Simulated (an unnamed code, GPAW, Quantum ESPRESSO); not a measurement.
## Bands by layer and vacuum level of the (100) face of fcc Ag (10-atom slab)

Aim: the bands that angle-resolved photoemission would see on the (100) face of fcc Ag (10-atom slab), and the vacuum level.

From the literature, measured:
- Work function, bare Ag(001) substrate: 4.36 eV (photoemission secondary electron cut-off; sputtered and annealed single crystal in UHV). “Tunable Energy Level Alignment in the Multilayers of Carboxylic Acids on Silver”, 2022, arxiv:2204.02141.
- Work function, clean Ag(100) surface: 4.38 eV (synchrotron photoelectron spectroscopy, secondary electron cut-off; sputtered and annealed single crystal in UHV). “Robust Dipolar Layers between Organic Semiconductors and Silver for Energy-Level Alignment”, 2023, arxiv:2312.08233.
- Work function, clean Ag(100): 4.64 eV (photoelectric measurement; bulk silver surface, earlier work; Literature value quoted for comparison). Quoted in “Spatial inhomogeneity and temporal dynamics of a 2D electron gas in interaction with a 2D adatom gas”, 2016, arxiv:1610.05007.

Method: DFT, PBEsol, plane-wave PAW, default files, scalar-relativistic, in the first sound run; inputs show where later runs differ, in the unnamed code, Quantum ESPRESSO 7.5 and GPAW 26.7.0.

### Step 1. Set-up

It takes space group Fm-3m (No. 225, cubic). Conventional cell: a = 4.085 Å, b = 4.085 Å, c = 4.085 Å, α = 90.00°, β = 90.00°, γ = 90.00°. Nearest to Ag lie 12 Ag at 2.89 Å.

### Step 2. The crystal that the slab is cut from

The crystal itself, as given and without relaxation, is the reference for what the surface changes.

input.yaml reads:

```yaml
crystal:
  lattice:
    - [0.0, 2.04275, 2.04275]
    - [2.04275, 0.0, 2.04275]
    - [2.04275, 2.04275, 0.0]
  atoms:
    - { symbol: Ag, position: [0.0, 0.0, 0.0] }
kpoints:
  mp_grid: { grid: [10, 10, 10] }
scf:
  occupations: { method: fermi_dirac, width: 0.05 }
  n_extra_bands: 4
hamiltonian:
  xc: pbesol
  pseudopotentials: { kind: paw }
output:
  forces: true
  stress: true
```

The run is started by

```console
$ dft run input.yaml --threads 8 --pin off --max-ram 22528MiB --backend cpu --events-out ev --progress --plain --runs-dir out
```

Numbers of over 12 decimals in the logs are rounded to 6 here.

The program printed:

```text
scf.n_extra_bands = 4 over 10 filled bands (N_el = 19.0): the run solves 14 bands
Engine: dft, aarch64-unknown-linux-gnu
Pseudopotentials: kind: paw
Pseudopotential: Ag, paw, valence charge 19, recommended cutoff 420 eV (normal), Ag.paw
Functional definition: PBEsol
  exchange = pbesol_x
  correlation = pbesol_c
Crystal: 1 atoms, lattice volume = 17.048 Å³
Basis set: ecut = 420 eV, 331 PW (Γ), exchange–correlation on 40×40×40 points (8 copies of the dense FFT grid, shifted against one another)
Bands: 14, of which v1, the nominal top of the filled ones, is band 10 counted from 1 (9 counted from 0)
Symmetry: 48 space group operations
Space group: Fm-3m (ITA 225), of the structure as read, at distance tolerance 2.6e-5 Å
k-points: 47 of 1000
Non-local potential: Ag, projectors of the file, l = 0: 3, l = 1: 2, l = 2: 2, l = 3: 1
PAW form: soft (Blöchl's): semilocal exchange-correlation on the pseudo side does not see the compensation charge
PAW frozen core: Ag, regenerated for the run's functional, and the local potential with it (the file was generated under x = pbe(κ = 0.804, μ = 0.219515), c = pbe(β = 0.066725))
PAW one-centre angular grid: Ag, 590 points (default); XC on 64 Gauss nodes
Initial density: superposition of atomic densities (neutral atoms: chi_scale 0, normalization atom), corrected by the library's trained network
Initial wavefunctions: pseudopotential atomic-orbital guess
Functional: x = pbesol(κ = 0.804, μ = 0.123457), c = pbesol(β = 0.046)
SCF iter   1: F=—  HF=-7522.235687 eV  |F-HF|=—  |Δ(HF+E_count)|=         —  Δρ=9.74e-3  dr2=1.50e-2  ethr=1.77e-3  ⟨swp⟩=4.6  Hψ=3321  notcnv=0
preconditioner: auto → none  [insulator: Δε(μ)=0.324 eV  Ē_g=16.087 eV  σ=0.050 eV  W_gap=0.88  n_scr=8 (ndim 8)  ℏωp=29.8 eV  f_vac=0.000  D(μ)=0.30/eV (n_scr^D=0)  ε∞_Penn≈4.4]
SCF iter   2: F=—  HF=-7522.232201 eV  |F-HF|=—  |Δ(HF+E_count)|=   3.49e-3  Δρ=4.93e-3  dr2=2.88e-3  ethr=7.89e-5  ⟨swp⟩=2.8  Hψ=1622  notcnv=0  defer=15
SCF iter   3: F=—  HF=-7522.231290 eV  |F-HF|=—  |Δ(HF+E_count)|=   9.11e-4  Δρ=8.68e-4  dr2=3.16e-5  ethr=1.52e-5  ⟨swp⟩=2.1  Hψ=911  notcnv=0  defer=15
SCF iter   4: F=—  HF=-7522.231271 eV  |F-HF|=—  |Δ(HF+E_count)|=   1.87e-5  Δρ=4.86e-5  dr2=1.13e-7  ethr=1.67e-7  ⟨swp⟩=2.1  Hψ=797  notcnv=0  defer=15
iter 5 did not close the SCF: its close was put off for the readings that it lacked (scf_convergence_deferred on its scf_iter line)
SCF iter   5: F=-7522.231271 eV  HF=-7522.231271 eV  |F-HF|=4.93e-9  |Δ(HF+E_count)|=   7.56e-8  Δρ=9.75e-6  dr2=4.46e-9  ethr=5.95e-10  ⟨swp⟩=2.2  Hψ=1083  notcnv=0  defer=15
SCF iter   6: F=-7522.231271 eV  HF=-7522.231271 eV  |F-HF|=2.27e-11  |Δ(HF+E_count)|=   5.53e-9  Δρ=7.35e-7  dr2=2.71e-11  ethr=2.35e-11  ⟨swp⟩=1.2  Hψ=1952  notcnv=0
SCF 1 converged in 6 iterations: F = -7522.231271 eV  dr2 = 2.71e-11
  greatest PAW one-centre occupation: 1.001 electrons in one spin orbital (limit 2), on the Ag atom at site 0 (counted from 0), in its partial waves of l = 0
SCF converged after 6 iterations
Free energy (F): -7522.231271 eV
Harris-Foulkes:  -7522.231271 eV  (|F-HF|=2.27e-11)
Internal energy: -7522.228577 eV  (E = F + TS)
E sigma→0 (E₀):  -7522.229924 eV
Entropy (-TS):   -0.002694 eV (-2.694 meV/atom)
Fermi energy:    17.115085 eV
--- Per-component energies (eV) ---
  E_band       = -236.514960
  E_kinetic    = 527.163463
  E_local      = -2193.783994  (includes V_loc(G=0)·N_el)
  E_nonlocal   = 82.535164
  E_hartree    = 996.501885
  E_xc         = -183.634794
  E_vxc        = -234.303156  (∫ρ·V_xc dr)
  E_paw        = -3834.510409  (= ΣΔE_a)
  E_vpaw       = -411.130649  (= ΣTr[D̂ρ^β])
  E_aug_tail   = 0.000307  (compensation charges beyond the density's cutoff)
  E_ewald      = -2916.822938
  E_core_change = 0.322739  (= ΣΔE_core)
  E_smearing   = -0.002694  (= −TS)
  E_closure    = -0.000000  (closes the sum)
  Σ components = -7522.231271   (vs F -7522.231271, Δ=0.00e0)
--- Forces (eV/Å), atoms counted from 1 ---
  atom   1  Ag    -0.00000000     0.00000000     0.00000000
  max |Σ_I F_I| component: 6.16e-32 eV/Å
--- Stress (GPa, compression-positive) ---
       -2.287796       0.000000      -0.000000
        0.000000      -2.287796      -0.000000
        0.000000       0.000000      -2.287796
  P = ⅓ Tr σ = -2.2878 GPa (-22.878 kbar)
```

Run time: 0.28 s. Hardware: 8 threads of Arm Neoverse V2, shared host; peak memory 0.26 GiB.

Reading the cycles: dr2 is the Hartree energy of the density residual (eV), the measure of convergence; HF is the Harris–Foulkes estimate of the energy, which meets the free energy F at convergence.

This step gave:

```
free energy             : -7522.2313 eV
energy at zero smearing : -7522.2299 eV
smearing term TS        : 0.002694 eV
Fermi energy            : 17.12 eV
symmetry operations     : 48
pressure                : -2.288 GPa
```

At -2.3 GPa the cell is away from the equilibrium volume of this level: left free, it would shrink.

### Step 3. Relaxation

System of this step: Ag. The cell holds 10 atoms: 10 Ag. Cell: a = 2.889 Å, b = 4.085 Å, c = 31.385 Å, α = 90.0°, β = 90.0°, γ = 135.0°. It derives from Ag. How the cell was made: stoichiometric; both faces alike. Regions: L1, 1 atom (1 Ag); L2, 1 atom (1 Ag); L3, 1 atom (1 Ag); mid, 2 atoms (2 Ag); rest, 5 atoms (5 Ag). Vacuum lies along c.

The cut or typed positions aren't at rest, and spectra shift with geometry, so the relaxation comes first. 4 atoms are held to stand for the bulk.

input.yaml reads:

```yaml
crystal:
  lattice:
    - [2.8888847545, 0.0, 0.0]
    - [-2.8888847545, 2.8888847545, 0.0]
    - [0.0, 0.0, 31.38475]
  atoms:
    - { symbol: Ag, position: [1.0, 1.0, 0.792893045] }
    - { symbol: Ag, position: [1.0, 0.5, 0.727805702] }
    - { symbol: Ag, position: [1.0, 1.0, 0.662718358] }
    - { symbol: Ag, position: [1.0, 0.5, 0.597631015] }
    - { symbol: Ag, position: [1.0, 1.0, 0.532543672] }
    - { symbol: Ag, position: [1.0, 0.5, 0.467456328] }
    - { symbol: Ag, position: [1.0, 1.0, 0.402368985] }
    - { symbol: Ag, position: [1.0, 0.5, 0.337281642] }
    - { symbol: Ag, position: [1.0, 1.0, 0.272194298] }
    - { symbol: Ag, position: [1.0, 0.5, 0.207106955] }
kpoints:
  mp_grid: { grid: [14, 14, 1] }
scf:
  occupations: { method: fermi_dirac, width: 0.05 }
  n_extra_bands: 10
hamiltonian:
  xc: pbesol
  pseudopotentials: { kind: paw }
output:
  forces: true
  write_potential: true
  volumetric_format: []
relax:
  f_tol: 0.03
  max_steps: 45
  constraints: [{ sites: [3, 4, 5, 6] }]
```

The program printed:

```text
[...]
Crystal: 10 atoms, lattice volume = 261.926 Å³
Basis set: ecut = 420 eV, 5093 PW (Γ), exchange–correlation on 40×60×432 points (8 copies of the dense FFT grid, shifted against one another)
Bands: 105, of which v1, the nominal top of the filled ones, is band 95 counted from 1 (94 counted from 0)
Symmetry: 16 space group operations
[...]
k-points: 36 of 196
[...]
SCF iter   1: F=—  HF=-75221.323478 eV  |F-HF|=—  |Δ(HF+E_count)|=         —  Δρ=8.07e-3  dr2=3.33e-1  ethr=1.77e-3  ⟨swp⟩=6.1  Hψ=13560  notcnv=0  defer=23
[...]
SCF iter   6: F=-75221.273654 eV  HF=-75221.273654 eV  |F-HF|=6.09e-7  |Δ(HF+E_count)|=   3.65e-7  Δρ=1.92e-5  dr2=8.70e-7  ethr=2.55e-9  ⟨swp⟩=8.7  Hψ=31149  notcnv=0
SCF 1 converged in 6 iterations: F = -75221.273654 eV  dr2 = 8.70e-7
[...]
relax step   1: F+E_penalty+E_count = -75221.27365352 eV  Δ(F+E_penalty+E_count) = +0.000e0 eV  max|allowed force component| = 2.534e-1 eV/Å  Δτ_max = 0.0000 Å  (6 SCF iters, dr2 threshold 2.25e-5 eV, accepted)
[...]
iter 1 solved again at ethr=5.33e-5 eV; its pass at ethr=3.10e-3 eV (dr2=1.01e-1 eV) is discarded
[...]
SCF iter   7: F=-75221.300494 eV  HF=-75221.300494 eV  |F-HF|=2.49e-7  |Δ(HF+E_count)|=   2.08e-6  Δρ=1.31e-5  dr2=5.02e-7  ethr=2.11e-9  ⟨swp⟩=11.0  Hψ=29552  notcnv=0
SCF 2 converged in 7 iterations: F = -75221.300494 eV  dr2 = 5.02e-7
  Residual-converged pass: ⟨swp⟩=1.0  Hψ=3924  notcnv=0  max |occ|·‖R‖ = 7.0e-9 eV (tolerance 1.0e-8 eV)  dr2=5.02e-7  dr2_onsite=4.70e-8  max |Δocc| = 2.4e-11
relax step   2: F+E_penalty+E_count = -75221.30049397 eV  Δ(F+E_penalty+E_count) = -2.684e-2 eV  max|allowed force component| = 1.060e-1 eV/Å  Δτ_max = 0.1920 Å  (7 SCF iters, dr2 threshold 4.01e-6 eV, accepted)
SCF iter   1: F=—  HF=-75221.305462 eV  |F-HF|=—  |Δ(HF+E_count)|=         —  Δρ=1.22e-3  dr2=3.97e-3  ethr=2.44e-5  ⟨swp⟩=4.1  Hψ=8472  notcnv=0  defer=94
[...]
SCF iter   7: F=-75221.303996 eV  HF=-75221.303996 eV  |F-HF|=3.81e-8  |Δ(HF+E_count)|=   2.74e-7  Δρ=4.39e-6  dr2=5.18e-8  ethr=5.26e-11  ⟨swp⟩=8.4  Hψ=30027  notcnv=0
SCF 3 converged in 7 iterations: F = -75221.303996 eV  dr2 = 5.18e-8
relax step   3: F+E_penalty+E_count = -75221.30399644 eV  Δ(F+E_penalty+E_count) = -3.502e-3 eV  max|allowed force component| = 2.621e-3 eV/Å  Δτ_max = 0.0429 Å  (7 SCF iters, accepted)
NSCF: frozen V_eff on 36 k-points
the band table was solved once a step of the walk had ended and its energy, with any forces and stress, was formed, with the checks that follow a solve (16477 applications of the Hamiltonian). They found nothing against the state; the energy, forces and stress were not computed again (output.eigenvalues in the input reference)
WARN: The output density's exchange-correlation potential varies sharply where the density is thin. Do not read a vacuum level from v_tot or v_xc, or from such a field of the output density. On a cell that repeats whose density bears no net charge and no dipole along the vacuum's axis use v_es (v_loc + v_h of the components); under efield.dipole_correction with no amplitude use v_es + v_field, which holds any externa [...]
SCF converged after 7 iterations
Free energy (F): -75221.303996 eV
[...]
Internal energy: -75221.281539 eV  (E = F + TS)
E sigma→0 (E₀):  -75221.292768 eV
Entropy (-TS):   -0.022457 eV (-2.246 meV/atom)
Fermi energy:    9.657540 eV
[...]
--- Forces (eV/Å), atoms counted from 1 ---
  atom   1  Ag     0.00000000     0.00000000    -0.00262090
  atom   2  Ag     0.00000000     0.00000000     0.00204403
  atom   3  Ag     0.00000000     0.00000000     0.00214280
  atom   4  Ag    -0.00000000     0.00000000    -0.14538505
  atom   5  Ag     0.00000000     0.00000000    -0.00590931
  atom   6  Ag     0.00000000     0.00000000     0.00590931
  atom   7  Ag    -0.00000000     0.00000000     0.14538505
  atom   8  Ag     0.00000000     0.00000000    -0.00214280
  atom   9  Ag     0.00000000     0.00000000    -0.00204403
  atom  10  Ag     0.00000000     0.00000000     0.00262090
  max |Σ_I F_I| component: 8.24e-18 eV/Å
--- Band table (eV; the first three rows and the last of 36) ---
  k-point 0: bands = [... 91 lower, 6.7678, 6.8452, 6.8452, 6.9664, 6.9664, 7.3106, 8.4876, 9.6855, ... 6 higher]
  k-point 1: bands = [... 91 lower, 6.7633, 6.7761, 6.7834, 6.8827, 6.9573, 7.5912, 8.7238, 9.9032, ... 6 higher]
  k-point 2: bands = [... 91 lower, 6.7290, 6.8365, 6.9020, 6.9140, 7.1647, 8.1187, 9.2630, 10.4475, ... 6 higher]
  k-point 35: bands = [... 91 lower, 11.3735, 11.9181, 11.9181, 12.7966, 12.7966, 13.8020, 13.8020, 14.9112, ... 6 higher]
--- Relaxed structure (3 steps of the walk, 3 accepted, 0 SCFs on fresh bases) ---
  F+E_penalty+E_count = -75221.30399644 eV   max|allowed force component| = 2.621e-3 eV/Å
  atoms:
    - { symbol: Ag, position: [1.0, 1.0, 0.788143] }
    - { symbol: Ag, position: [1.0, 0.5, 0.725476] }
    - { symbol: Ag, position: [1.0, 1.0, 0.661394] }
    - { symbol: Ag, position: [1.0, 0.5, 0.597631015] }
    - { symbol: Ag, position: [1.0, 1.0, 0.532543672] }
    - { symbol: Ag, position: [1.0, 0.5, 0.467456328] }
    - { symbol: Ag, position: [1.0, 1.0, 0.402368985] }
    - { symbol: Ag, position: [1.0, 0.5, 0.338606] }
    - { symbol: Ag, position: [1.0, 1.0, 0.274524] }
    - { symbol: Ag, position: [1.0, 0.5, 0.211857] }
```

The job ended after 20 s (8 threads; peak memory 1.7 GiB; 2.5 min of CPU time).

The steps of the relaxation:

```tsv
step	energy less that of the first step (eV)	largest force component (eV/Å)
1	0.0000	0.2534
2	-0.0268	0.1060
3	-0.0303	0.0026
```

Forces are held to the 16 operations that the run works with; a distortion that breaks them can't arise in this run.

The atoms that moved most (Å):

```tsv
atom	dx	dy	dz	length
Ag1	0.000	0.000	-0.149	0.149
Ag10	0.000	0.000	0.149	0.149
Ag2	0.000	0.000	-0.073	0.073
Ag9	0.000	0.000	0.073	0.073
Ag3	0.000	0.000	-0.042	0.042
Ag8	0.000	0.000	0.042	0.042
```

Numbers from this step:

| Item | Value |
| --- | --- |
| free energy | -75221.3040 eV |
| energy at zero smearing | -75221.2928 eV |
| smearing term TS | 0.02246 eV |
| Fermi energy | 9.658 eV |
| symmetry operations | 16 |
| work function, upper face | 4.391 eV |
| work function, lower face | 4.391 eV |

The relaxation ends 3.0 meV an atom lower, with a largest force component of 0.0026 eV/Å on the free atoms.

### Step 4. Layer-resolved bands, DOS and potential

The main run: bands along the zone's path, each state's share in the top and middle regions, the DOS and the planar potential.

input.yaml reads:

```yaml
crystal:
  lattice:
    - [2.8888847545, 0.0, 0.0]
    - [-2.8888847545, 2.8888847545, 0.0]
    - [0.0, 0.0, 31.38475]
  atoms:
    - { symbol: Ag, position: [1.0, 1.0, 0.7881425395] }
    - { symbol: Ag, position: [1.0, 0.5, 0.7254757143] }
    - { symbol: Ag, position: [1.0, 1.0, 0.6613939294] }
    - { symbol: Ag, position: [1.0, 0.5, 0.597631015] }
    - { symbol: Ag, position: [1.0, 1.0, 0.532543672] }
    - { symbol: Ag, position: [1.0, 0.5, 0.467456328] }
    - { symbol: Ag, position: [1.0, 1.0, 0.402368985] }
    - { symbol: Ag, position: [1.0, 0.5, 0.3386060706] }
    - { symbol: Ag, position: [1.0, 1.0, 0.2745242857] }
    - { symbol: Ag, position: [1.0, 0.5, 0.2118574605] }
kpoints:
  mp_grid: { grid: [18, 18, 1] }
scf:
  occupations: { method: fermi_dirac, width: 0.05 }
  n_extra_bands: 11
hamiltonian:
  xc: pbesol
  pseudopotentials: { kind: paw }
output:
  forces: true
  write_potential: true
  volumetric_format: []
  dos:
    projected: true
    de: 0.05
    e_range: [-30, 12]
    method: { smearing: { sigma: 0.15, scheme: gaussian } }
  eigenstates:
    kpoints:
      - [0.5, 0.0, 0.0]
      - [0.45833333, 0.0, 0.0]
      - [0.41666667, 0.0, 0.0]
      - [0.375, 0.0, 0.0]
      - [0.33333333, 0.0, 0.0]
      - [0.29166667, 0.0, 0.0]
      # [... 29 more points ...]
      - [0.05555556, 0.05555556, 0.0]
      - [0.02777778, 0.02777778, 0.0]
    e_range: [-8.0, 4.0]
    unfold:
      supercell_matrix: [[1, 0, 0], [0, 1, 0], [0, 0, 1]]
      layers:
        axis: 3
        edges: [0.084408, 0.306565, 0.405292, 0.594708, 0.693434, 0.915592]
```

The program printed:

```text
[...]
Crystal: 10 atoms, lattice volume = 261.926 Å³
Basis set: ecut = 420 eV, 5093 PW (Γ), exchange–correlation on 40×60×432 points (8 copies of the dense FFT grid, shifted against one another)
Bands: 106, of which v1, the nominal top of the filled ones, is band 95 counted from 1 (94 counted from 0)
Symmetry: 16 space group operations
[...]
k-points: 55 of 324
[...]
SCF iter   1: F=—  HF=-75221.365166 eV  |F-HF|=—  |Δ(HF+E_count)|=         —  Δρ=8.16e-3  dr2=4.69e-1  ethr=1.77e-3  ⟨swp⟩=6.2  Hψ=21331  notcnv=0  defer=35
[...]
SCF iter   8: F=-75221.312008 eV  HF=-75221.312008 eV  |F-HF|=9.09e-9  |Δ(HF+E_count)|=   5.64e-8  Δρ=1.88e-6  dr2=1.36e-8  ethr=5.26e-11  ⟨swp⟩=8.7  Hψ=41912  notcnv=0
SCF 1 converged in 8 iterations: F = -75221.312008 eV  dr2 = 1.36e-8
[...]
SCF converged after 8 iterations
Free energy (F): -75221.312008 eV
[...]
Internal energy: -75221.290684 eV  (E = F + TS)
E sigma→0 (E₀):  -75221.301346 eV
Entropy (-TS):   -0.021324 eV (-2.132 meV/atom)
Fermi energy:    9.679590 eV
[...]
--- Forces (eV/Å), atoms counted from 1 ---
  atom   1  Ag     0.00000000     0.00000000    -0.01278107
  atom   2  Ag    -0.00000000     0.00000000     0.00410648
  atom   3  Ag     0.00000000    -0.00000000     0.02141441
  atom   4  Ag     0.00000000     0.00000000    -0.15434975
  atom   5  Ag     0.00000000     0.00000000    -0.00227827
  atom   6  Ag     0.00000000    -0.00000000     0.00227827
  atom   7  Ag     0.00000000     0.00000000     0.15434975
  atom   8  Ag     0.00000000     0.00000000    -0.02141441
  atom   9  Ag     0.00000000    -0.00000000    -0.00410648
  atom  10  Ag     0.00000000    -0.00000000     0.01278107
  max |Σ_I F_I| component: 1.73e-17 eV/Å
--- Band table (eV; the first three rows and the last of 55) ---
  k-point 0: bands = [... 91 lower, 6.7678, 6.8441, 6.8441, 6.9567, 6.9567, 7.3070, 8.4834, 9.6825, ... 7 higher]
  k-point 1: bands = [... 91 lower, 6.7463, 6.7685, 6.8415, 6.8701, 6.9521, 7.4913, 8.6317, 9.8174, ... 7 higher]
  k-point 2: bands = [... 91 lower, 6.7032, 6.8032, 6.8963, 6.9301, 6.9647, 7.8664, 8.9962, 10.1742, ... 7 higher]
  k-point 54: bands = [... 91 lower, 11.3628, 11.9156, 11.9156, 12.7957, 12.7957, 13.7978, 13.7978, 14.9068, ... 7 higher]
```

It took 22 s on 8 threads; peak memory 1.9 GiB.

This step gave:

| Quantity | Value |
| --- | --- |
| free energy | -75221.3120 eV |
| energy at zero smearing | -75221.3013 eV |
| smearing term TS | 0.02132 eV |
| Fermi energy | 9.680 eV |
| zero of energy | Fermi level |
| share of occupied states in no projected shell | 0.0114 of the occupied states in the window |
| DOS at the Fermi level | 2.607 states/eV/cell |
| work function, upper face | 4.378 eV |
| work function, lower face | 4.378 eV |

(Continued in part 2 of 9.)

[Logs are printed without paths, hosts, clocks, repeated set-up lines and the standing remarks that a program may print on its own settings, such as how far it seeks lower states.]

[Hosts, paths, dates, database ids (printed as entryN), source tags and the programs' standing remarks are cut or masked in the printed files.]

[Maps of the electrostatic potential energy from the unnamed code leave out the sawtooth potential of an applied field or a dipole correction, so their vacuum need not be flat; work functions include it.]
